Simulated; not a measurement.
Rows from a G0W0 calculation on In2S3 (R-3c) (G0W0 on LDA, plane waves, PAW; PAW set soft_1; 4×4×4 mesh, 495 empty bands, screening to 100 eV, PAW set soft_1 files), in eV. Spin-orbit coupling is left out.

```
row                       k  band  start       Σx  Σc at the solution      Vxc
  A  (0.000, 0.250, -0.250)    v1  6.829  -18.505               2.098  -16.156
  B  (0.000, 0.250, -0.250)    c1  8.912  -11.140              -3.481  -15.088
  C                       Γ    c2  9.232  -11.393              -3.567  -15.424
  D                       Γ    v1  6.665  -18.174               2.150  -15.776
  E  (0.000, 0.250, -0.250)    c2  9.415  -11.118              -3.962  -15.613
  F                       Γ    c1  7.236  -12.549              -3.373  -16.560
```

**Question.** Give the quasiparticle energies and the shift of each level.

The quasiparticle equation reads E = start + Σx + Σc(E) − Vxc.

```
row  E (eV)  shift (eV)
  A   6.577      −0.252
  B   9.379      +0.467
  C   9.696      +0.464
  D   6.417      −0.248
  E   9.948      +0.533
  F   7.874      +0.638
```

The gap over the computed points goes from 0.40 eV to 1.30 eV.

Limits: not at the basis limit; no spin-orbit coupling.

Cost of the run (G0W0, LDA, In2S3, 10 atoms, k-mesh 4×4×4, cutoff 420 eV, 495 empty bands, screening cutoff 100 eV, contour deformation): 42 s of wall time on 1 × NVIDIA H100 80GB HBM3 (shared by up to 3 runs) with 4 threads of AMD EPYC 7R13 (Zen 3), shared host.

[Paths, hosts, dates, memory and timing lines, banners, echoed tables and standing remarks are left out of the program output.]

[Logs are printed without paths, hosts, clocks, repeated set-up lines and the standing remarks that a program may print on its own settings, such as how far it seeks lower states.]

[Runs of the session that timed out or met a known fault of the program may be left out.]

[Cells called generated may have been cut or substituted from an entry of the Crystallography Open Database or the Materials Project.]

[Hosts, paths, dates, database ids (printed as entryN), source tags and the programs' standing remarks are cut or masked in the printed files.]
